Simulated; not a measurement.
**A Hubbard U under G0W0: Ga2O3 (C2/m)**

Aim: G0W0 for Ga2O3 (C2/m) as the U on Ga d of the start is raised.

Program: an electronic-structure code. Level of theory: G0W0 on a series of starts, plane waves, PAW. Results are calculated unless marked as measured.

**Experimental background.**

- Gap 4.91 eV: direct optical gap from Tauc plot, O2-annealed; optical transmittance, Tauc extrapolation; film (RF-sputtered polycrystalline film, 120 nm, annealed at 800 C for 40 min in O2) on 4H-SiC (“Influence of Annealing Atmosphere on the Characteristics of Ga2O3/4H-SiC n-n Heterojunction Diodes”, 2020, pmc:7013600).

- Gap 4.5 eV: optical absorption edge from ellipsometry; spectroscopic ellipsometry; film (oxidised 75 nm GaSe layer, annealed at 800 C in oxygen) on Al2O3 (“Thin Ga2O3 Layers by Thermal Oxidation of van der Waals GaSe Nanostructures for Ultraviolet Photon Sensing”, 2024, pmc:11320379).

- Gap 4.88 eV: optical direct gap from Tauc plot; optical transmission, Tauc plot; film (as-deposited 50 nm PLD film, (-201) oriented) on c-plane sapphire (“beta-phase (AlxGa1-x)2O3 thin film with Al composition more than 70%”, 2020, arxiv:2005.05799).

- Gap 5.01 eV: direct optical gap from Tauc plot, as-grown; optical transmittance, Tauc extrapolation; film (RF-sputtered film deposited at room temperature, 120 nm, not annealed, poorer crystallinity) on 4H-SiC (“Influence of Annealing Atmosphere on the Characteristics of Ga2O3/4H-SiC n-n Heterojunction Diodes”, 2020, pmc:7013600).

- Gap 4.89 eV: direct optical gap from Tauc plot, N2-annealed; optical transmittance, Tauc extrapolation; film (RF-sputtered polycrystalline film, 120 nm, annealed at 800 C for 40 min in N2) on 4H-SiC (“Influence of Annealing Atmosphere on the Characteristics of Ga2O3/4H-SiC n-n Heterojunction Diodes”, 2020, pmc:7013600).

This is a selection; 6 further reports are not listed.

**1. The structure**

The structure is monoclinic, space group C2/m (No. 12). The conventional cell has a = 12.214 Å, b = 3.037 Å, c = 5.798 Å, α = 90.00°, β = 103.83°, γ = 90.00°. Nearest to Ga lie 4 O at 1.83 to 1.86 Å. Nearest to Ga lie 6 O at 1.94 to 2.07 Å. O has 3 Ga at 1.83 to 1.94 Å nearest. O has 4 Ga at 1.86 to 2.07 Å nearest. O has 3 Ga at 1.83 to 1.94 Å nearest. Farther neighbours and most contacts between anions are not listed.

The cell and positions come from the Crystallography Open Database and are kept as given unless a step says otherwise.

**2. Start PBE**

Now the one-shot GW correction: screening in the RPA, then the self-energy of the levels asked for. This step takes PAW set soft_1 files.

This step: G0W0 on PBE, plane waves, PAW; PAW set soft_1.

input.yaml reads:

```yaml
crystal:
  lattice:
    - [6.107, -1.51855, 0.0]
    - [6.107, 1.51855, 0.0]
    - [-1.3859888959, 0.0, 5.630008738]
  atoms:
    - { symbol: Ga, position: [0.0905, 0.0905, 0.7946] }
    - { symbol: Ga, position: [0.9095, 0.9095, 0.2054] }
    - { symbol: Ga, position: [0.65866, 0.65866, 0.31402] }
    - { symbol: Ga, position: [0.34134, 0.34134, 0.68598] }
    - { symbol: O, position: [0.1645, 0.1645, 0.1098] }
    - { symbol: O, position: [0.8355, 0.8355, 0.8902] }
    - { symbol: O, position: [0.1733, 0.1733, 0.5632] }
    - { symbol: O, position: [0.8267, 0.8267, 0.4368] }
    - { symbol: O, position: [0.4959, 0.4959, 0.2566] }
    - { symbol: O, position: [0.5041, 0.5041, 0.7434] }
kpoints:
  mp_grid: { grid: [4, 4, 2] }
hamiltonian:
  xc: pbe
  pseudopotentials: { kind: paw, paw: { folder: soft_1 } }
scf:
  occupations: { method: fixed }
gw:
  n_empty_bands: 435
  ecut_chi: 150.0
  qp_bands: [v3, c3]
  qp_kpoints: band_edges
  screening: { model: contour_deformation }
```

Started as:

```
$ dft run input.yaml --threads 2 --pin off --max-ram 73728MiB --backend cuda --events-out ev --progress --plain --runs-dir out --devices 1 --max-vram 13GiB
```

Numbers of over 12 decimals in the logs are rounded to 6 here.

Output:

```text
GPUs: using 1 of 1 available (devices: 1).
Engine: dft, x86_64-unknown-linux-gnu
Pseudopotentials: kind: paw
Pseudopotential: Ga, paw, valence charge 13, recommended cutoff 420 eV (normal), soft_1/Ga.paw
Pseudopotential: O, paw, valence charge 6, recommended cutoff 420 eV (normal), soft_1/O.paw
Functional definition: PBE
  parameter kappa = 0.804
  parameter beta = 0.066725
  exchange = pbe_x(kappa = kappa, mu = beta*pi^2/3)
  correlation = pbe_c(beta = beta)
device memory: the entry about to start is reckoned to put 2.4 GiB on a device that reports 54.9 GiB free (of which the cap on the GPU budget leaves the run 13.0 GiB)
GPU FFT provider: cuFFT
GPU libraries: cuBLAS 13.8.2, cuFFT 12.4.0, cuSOLVER 12.3.4
Crystal: 10 atoms, lattice volume = 104.423 Å³
Basis set: ecut = 420 eV, 2037 PW (Γ)
Bands: 54, of which v1, the nominal top of the filled ones, is band 44 counted from 1 (43 counted from 0)
Symmetry: 4 space group operations
Space group: C2/m (ITA 12), of the structure as read, at distance tolerance 4.7e-5 Å
k-points: 14 of 32
Non-local potential: Ga, projectors of the file, l = 0: 2, l = 1: 2, l = 2: 3, l = 3: 1
Non-local potential: O, projectors of the file, l = 0: 2, l = 1: 2, l = 2: 1
PAW form: soft (Blöchl's): semilocal exchange-correlation on the pseudo side does not see the compensation charge
PAW one-centre angular grid: Ga, 590 points (default); XC on 64 Gauss nodes
PAW one-centre angular grid: O, 110 points (default); XC on 64 Gauss nodes
Initial density: superposition of atomic densities (chi_scale 0.1, normalization cell, long waves kept (reshape's long-wave potential 0.03 eV rms))
Initial wavefunctions: pseudopotential atomic-orbital guess
GPU buffer pool allocated for 81000 grid points (all kernels)
GPU transforms: local potential and band sums: pruned to the plane-wave sphere, on 45×45×40
Functional: x = pbe(κ = 0.804, μ = 0.219515), c = pbe(β = 0.066725)
SCF iter   1: F=—  HF=-18542.511315 eV  |F-HF|=—  |Δ(HF+E_count)|=         —  Δρ=1.23e-1  dr2=7.80e0  ethr=3.10e-3  ⟨swp⟩=4.1  Hψ=2170  notcnv=0  defer=88
preconditioner: auto → Resta (q_TF=auto, 2.652 Å⁻¹)  ε∞=4.2  [insulator: Δε(μ)=2.951 eV  Ē_g=18.930 eV  n_scr=34 (ndim 8)  ℏωp=34.1 eV  f_vac=0.000  ε∞_Penn≈4.2]
SCF iter   2: F=—  HF=-18540.526579 eV  |F-HF|=—  |Δ(HF+E_count)|=    1.98e0  Δρ=5.45e-2  dr2=1.47e0  ethr=3.10e-3  ⟨swp⟩=2.2  Hψ=1506  notcnv=0  defer=82
SCF iter   3: F=—  HF=-18540.011633 eV  |F-HF|=—  |Δ(HF+E_count)|=   5.15e-1  Δρ=1.63e-2  dr2=2.08e-1  ethr=1.67e-3  ⟨swp⟩=3.0  Hψ=1063  notcnv=0  defer=110
SCF iter   4: F=—  HF=-18539.961883 eV  |F-HF|=—  |Δ(HF+E_count)|=   4.98e-2  Δρ=4.90e-3  dr2=1.92e-2  ethr=2.36e-4  ⟨swp⟩=2.0  Hψ=1265  notcnv=0  defer=112
SCF iter   5: F=—  HF=-18539.974921 eV  |F-HF|=—  |Δ(HF+E_count)|=   1.30e-2  Δρ=2.56e-3  dr2=4.89e-3  ethr=2.19e-5  ⟨swp⟩=2.0  Hψ=1322  notcnv=0  defer=112
SCF iter   6: F=—  HF=-18539.977787 eV  |F-HF|=—  |Δ(HF+E_count)|=   2.87e-3  Δρ=3.72e-4  dr2=1.20e-4  ethr=5.56e-6  ⟨swp⟩=2.0  Hψ=1265  notcnv=0  defer=112
SCF iter   7: F=—  HF=-18539.978015 eV  |F-HF|=—  |Δ(HF+E_count)|=   2.28e-4  Δρ=2.99e-4  dr2=7.11e-5  ethr=1.37e-7  ⟨swp⟩=2.0  Hψ=1347  notcnv=0  defer=112
SCF iter   8: F=—  HF=-18539.978007 eV  |F-HF|=—  |Δ(HF+E_count)|=   7.28e-6  Δρ=8.38e-5  dr2=4.84e-6  ethr=8.08e-8  ⟨swp⟩=2.0  Hψ=1327  notcnv=0  defer=51
SCF iter   9: F=—  HF=-18539.978010 eV  |F-HF|=—  |Δ(HF+E_count)|=   2.44e-6  Δρ=1.61e-5  dr2=2.41e-7  ethr=5.50e-9  ⟨swp⟩=2.0  Hψ=1250  notcnv=0  defer=51
SCF iter  10: F=-18539.978010 eV  HF=-18539.978010 eV  |F-HF|=2.22e-8  |Δ(HF+E_count)|=   3.05e-7  Δρ=6.89e-6  dr2=3.73e-8  ethr=1.14e-10  ⟨swp⟩=9.9  Hψ=2751  notcnv=0
SCF 1 converged in 10 iterations: F = -18539.978010 eV  dr2 = 3.73e-8
[...]
device memory: the entry about to start is reckoned to put 3.0 GiB on a device that reports 57.9 GiB free (of which the cap on the GPU budget leaves the run 13.0 GiB)
[...]
NSCF: frozen V_eff on 1 k-points
device memory: the entry about to start is reckoned to put 1.0 GiB on a device that reports 59.9 GiB free (of which the cap on the GPU budget leaves the run 13.0 GiB)
NSCF: frozen V_eff on 1 k-points
device memory: the entry about to start is reckoned to put 1.0 GiB on a device that reports 59.7 GiB free (of which the cap on the GPU budget leaves the run 13.0 GiB)
NSCF: frozen V_eff on 1 k-points
SCF converged after 10 iterations
Free energy (F): -18539.978010 eV
Harris-Foulkes:  -18539.978010 eV  (|F-HF|=2.22e-8)
Internal energy: -18539.978010 eV  (E = F + TS)
E sigma→0 (E₀):  -18539.978010 eV
Fermi energy:    8.186483 eV
--- Per-component energies (eV) ---
  E_band       = -91.816669
  E_kinetic    = 1466.585525
  E_local      = -6976.535666  (includes V_loc(G=0)·N_el)
  E_nonlocal   = -31.222447
  E_hartree    = 4087.365049
  E_xc         = -677.996845
  E_vxc        = -767.403727  (∫ρ·V_xc dr)
  E_paw        = -8983.403685  (= ΣΔE_a)
  E_vpaw       = -1957.973372  (= ΣTr[D̂ρ^β])
  E_aug_tail   = 0.003648  (compensation charges beyond the density's cutoff)
  E_ewald      = -7424.773589
  E_smearing   = -0.000000  (= −TS)
  E_closure    = 0.000000  (closes the sum)
  Σ components = -18539.978010   (vs F -18539.978010, Δ=0.00e0)
--- Band table (eV; the first three rows and the last of 14) ---
  k-point 0: bands = [... 40 lower, 7.5405, 7.7207, 7.9109, 8.1725, 10.6297, 13.9389, 14.9695, 15.0014, ... 6 higher]
  k-point 1: bands = [... 40 lower, 7.5428, 7.5711, 7.7043, 7.8919, 13.0033, 13.1323, 14.9676, 15.4654, ... 6 higher]
  k-point 2: bands = [... 40 lower, 7.1534, 7.4585, 7.6701, 8.1454, 12.9652, 14.5389, 15.2025, 16.2484, ... 6 higher]
  k-point 13: bands = [... 40 lower, 7.5662, 7.5969, 7.6035, 8.1865, 13.4205, 13.5502, 14.4875, 14.7829, ... 6 higher]
--- G₀W₀: contour deformation, 6 samples at zero and on the imaginary axis and 2 off it, 32 q-points, 435 empty bands' worth ---
  eigenvalues of the whole cell's RPA ε∞ on this k-mesh (on a slab, of 1 + 4πα/V) = 3.9526, 4.1757, 4.4077; static W/v taken at q = 0 is 0.230816
  gw.qp_kpoints: band_edges: 12 of 14 stored k-points solved, in 1 pass; an edge of the gap read off the rows below is read off those points alone
    valence top: of the k-points left out ik 11 came nearest to being solved in a further pass, in band 44 (counted from 1, as in the quasiparticle table): it holds the edge there only if its correction is more favourable than any solved in that band by at least 0.606 eV; those differ by 0.108 eV
    conduction bottom: of the k-points left out ik 11 came nearest to being solved in a further pass, in band 45 (counted from 1, as in the quasiparticle table): it holds the edge there only if its correction is more favourable than any solved in that band by at least 4.503 eV; those differ by 0.352 eV
    ik  band        ε_KS         Σx   Σc(E_QP)       V_xc       Z   E_QP_lin       E_QP  E_QP is
     0    42      7.7207   -27.2269     4.8639   -21.3814  0.7605     6.7237     6.7392  root
     0    43      7.9109   -27.1887     4.6531   -21.6053  0.7624     6.9674     6.9806  root
     0    44      8.1725   -27.8464     4.9029   -21.9704  0.7637     7.1850     7.1994  root
     0    45     10.6297   -12.2479    -3.6523   -16.7068  0.8263    11.4417    11.4362  root
     0    46     13.9389   -11.6480    -4.3961   -17.1481  0.8107    15.0592    15.0430  root
     0    47     14.9695    -9.7947    -4.3547   -15.0276  0.8195    15.8575    15.8477  root
     1    42      7.5711   -27.8147     4.6397   -22.2627  0.7644     6.6466     6.6589  root
     1    43      7.7043   -28.3899     4.5134   -22.9367  0.7674     6.7516     6.7645  root
     1    44      7.8919   -27.1126     4.9155   -21.2100  0.7576     6.8885     6.9050  root
     1    45     13.0033   -13.5526    -3.8302   -18.4140  0.8099    14.0460    14.0345  root
     1    46     13.1323   -13.1731    -3.8263   -18.0494  0.8080    14.1954    14.1822  root
     1    47     14.9676   -12.3131    -4.6099   -18.1395  0.8023    16.2061    16.1841  root
     2    42      7.4585   -26.6686     4.9665   -20.6505  0.7563     6.3872     6.4068  root
     2    43      7.6701   -26.9190     4.9473   -20.9500  0.7571     6.6305     6.6484  root
[...]
13    43      7.6035   -27.3272     4.7928   -21.5492  0.7633     6.6034     6.6184  root
    13    44      8.1865   -27.1991     4.9243   -21.3137  0.7601     7.2109     7.2255  root
    13    45     13.4205   -13.2372    -4.0152   -18.3492  0.8093    14.5313    14.5173  root
    13    46     13.5502   -12.3941    -4.0837   -17.5441  0.8074    14.6302    14.6165  root
    13    47     14.4875   -12.5866    -4.4081   -18.1235  0.8032    15.6348    15.6162  root
```

The job ended after 24 s (1 × NVIDIA H100 80GB HBM3 (shared by 6 runs) with 2 threads of AMD EPYC 7R13 (Zen 3), shared host; peak memory 1.8 GiB).

In the SCF lines HF is the Harris–Foulkes energy and dr2 the Hartree energy of the density residual, in eV; the loop may stop once dr2 is under the threshold and the program's other checks hold. Hψ counts applications of the Hamiltonian.

This step gave:

```yaml
bands_summed: 479
rpa_eps_infinity_on_this_mesh_eigenvalues: 3.953, 4.176, 4.408
plane_waves_in_the_screening_matrix: 435
q_points_in_the_mesh: 32
g0w0_gap_on_the_mesh: 4.211 eV
k_of_the_valence_top: -0.5, -0.5, -0.5
k_of_the_conduction_bottom: 0, 0, 0
starting_gap_on_the_mesh: 2.443 eV
z_at_the_valence_top: 0.7601
z_at_the_conduction_bottom: 0.8263
least_direct_g0w0_gap_on_the_computed_points: 4.237 eV
```

The gap on the mesh goes from 2.44 eV to 4.21 eV, a correction of +1.77 eV. Between the two edge states, bare exchange in place of the xc potential would open the gap by 10.34 eV, and correlation takes back 8.58 eV.

**3. Start PBE+U(Ga-d,1)**

A Hubbard term shifts the chosen shell in the start, and with it the screening and the orbitals.

This step: G0W0 on PBE+U, plane waves, PAW; PAW set soft_1.

Changes to input.yaml since step 2:

```diff
@@ -20,2 +20,5 @@
   xc: pbe
+  hubbard:
+    projectors: ortho-atomic
+    sites: [{ species: Ga, l: d, u_eff: 1.0 }]
   pseudopotentials: { kind: paw, paw: { folder: soft_1 } }
```

Output:

```text
GPUs: using 1 of 1 available (devices: 1).
[...]
GPU FFT provider: cuFFT
GPU libraries: cuBLAS 13.8.2, cuFFT 12.4.0, cuSOLVER 12.3.4
Crystal: 10 atoms, lattice volume = 104.423 Å³
Basis set: ecut = 420 eV, 2037 PW (Γ)
Bands: 54, of which v1, the nominal top of the filled ones, is band 44 counted from 1 (43 counted from 0)
Symmetry: 4 space group operations
[...]
k-points: 14 of 32
[...]
GPU buffer pool allocated for 81000 grid points (all kernels)
[...]
SCF iter   1: F=—  HF=-18542.492893 eV  |F-HF|=—  |Δ(HF+E_count)|=         —  Δρ=1.23e-1  dr2=7.79e0  ethr=3.10e-3  ⟨swp⟩=4.1  Hψ=2163  notcnv=0  defer=88
[...]
SCF iter  10: F=-18539.960080 eV  HF=-18539.960080 eV  |F-HF|=1.46e-9  |Δ(HF+E_count)|=   2.82e-7  Δρ=4.79e-6  dr2=1.85e-8  ethr=1.14e-10  ⟨swp⟩=9.9  Hψ=2976  notcnv=0
SCF 1 converged in 10 iterations: F = -18539.960080 eV  dr2 = 1.85e-8
[...]
Occupation matrices written to <dir>
[...]
0    42      7.7167   -27.1782     4.8594   -21.3398  0.7605     6.7223     6.7378  root
     0    43      7.9063   -27.1475     4.6476   -21.5731  0.7624     6.9665     6.9795  root
     0    44      8.1684   -27.8077     4.8975   -21.9400  0.7638     7.1839     7.1983  root
     0    45     10.6305   -12.2440    -3.6510   -16.7041  0.8265    11.4451    11.4396  root
     0    46     13.9393   -11.6386    -4.3949   -17.1411  0.8108    15.0632    15.0469  root
     0    47     14.9699    -9.7826    -4.3538   -15.0175  0.8197    15.8608    15.8510  root
     1    42      7.5630   -27.7385     4.6294   -22.2048  0.7645     6.6468     6.6588  root
     1    43      7.6923   -28.2907     4.4987   -22.8639  0.7675     6.7517     6.7643  root
[...]
13    44      8.1847   -27.1748     4.9213   -21.2928  0.7602     7.2095     7.2241  root
    13    45     13.4210   -13.2299    -4.0142   -18.3440  0.8095    14.5351    14.5210  root
    13    46     13.5511   -12.3910    -4.0818   -17.5416  0.8076    14.6336    14.6199  root
    13    47     14.4879   -12.5803    -4.4067   -18.1187  0.8034    15.6383    15.6197  root
[key lines of the parts left out:]
SCF converged after 10 iterations
Free energy (F): -18539.960080 eV
Fermi energy:    8.184709 eV
```

Wall time 21 s (1 × NVIDIA H100 80GB HBM3 (shared by 6 runs) with 2 threads); peak memory 1.8 GiB.

This step gave:

* bands summed: 479
* RPA ε∞ on this mesh (eigenvalues): 3.946, 4.169, 4.399
* plane waves in the screening matrix: 435
* q-points in the mesh: 32
* G0W0 gap on the mesh: 4.216 eV
* k of the valence top: -0.5, -0.5, -0.5
* k of the conduction bottom: 0, 0, 0
* starting gap on the mesh: 2.446 eV
* Z at the valence top: 0.7602
* Z at the conduction bottom: 0.8265
* least direct G0W0 gap on the computed points: 4.241 eV

Against the run with 4×4×2 mesh, 435 empty bands, screening to 150 eV, PAW set soft_1 files on PBE, the gap moves by +0.005 eV.

(Part 1 of 2 ends here.)

[Paths, hosts, dates, memory and timing lines, banners, echoed tables and standing remarks are left out of the program output.]

[Logs are printed without paths, hosts, clocks, repeated set-up lines and the standing remarks that a program may print on its own settings, such as how far it seeks lower states.]

[Runs of the session that timed out or met a known fault of the program may be left out.]

[Cells called generated may have been cut or substituted from an entry of the Crystallography Open Database or the Materials Project.]

[Hosts, paths, dates, database ids (printed as entryN), source tags and the programs' standing remarks are cut or masked in the printed files.]
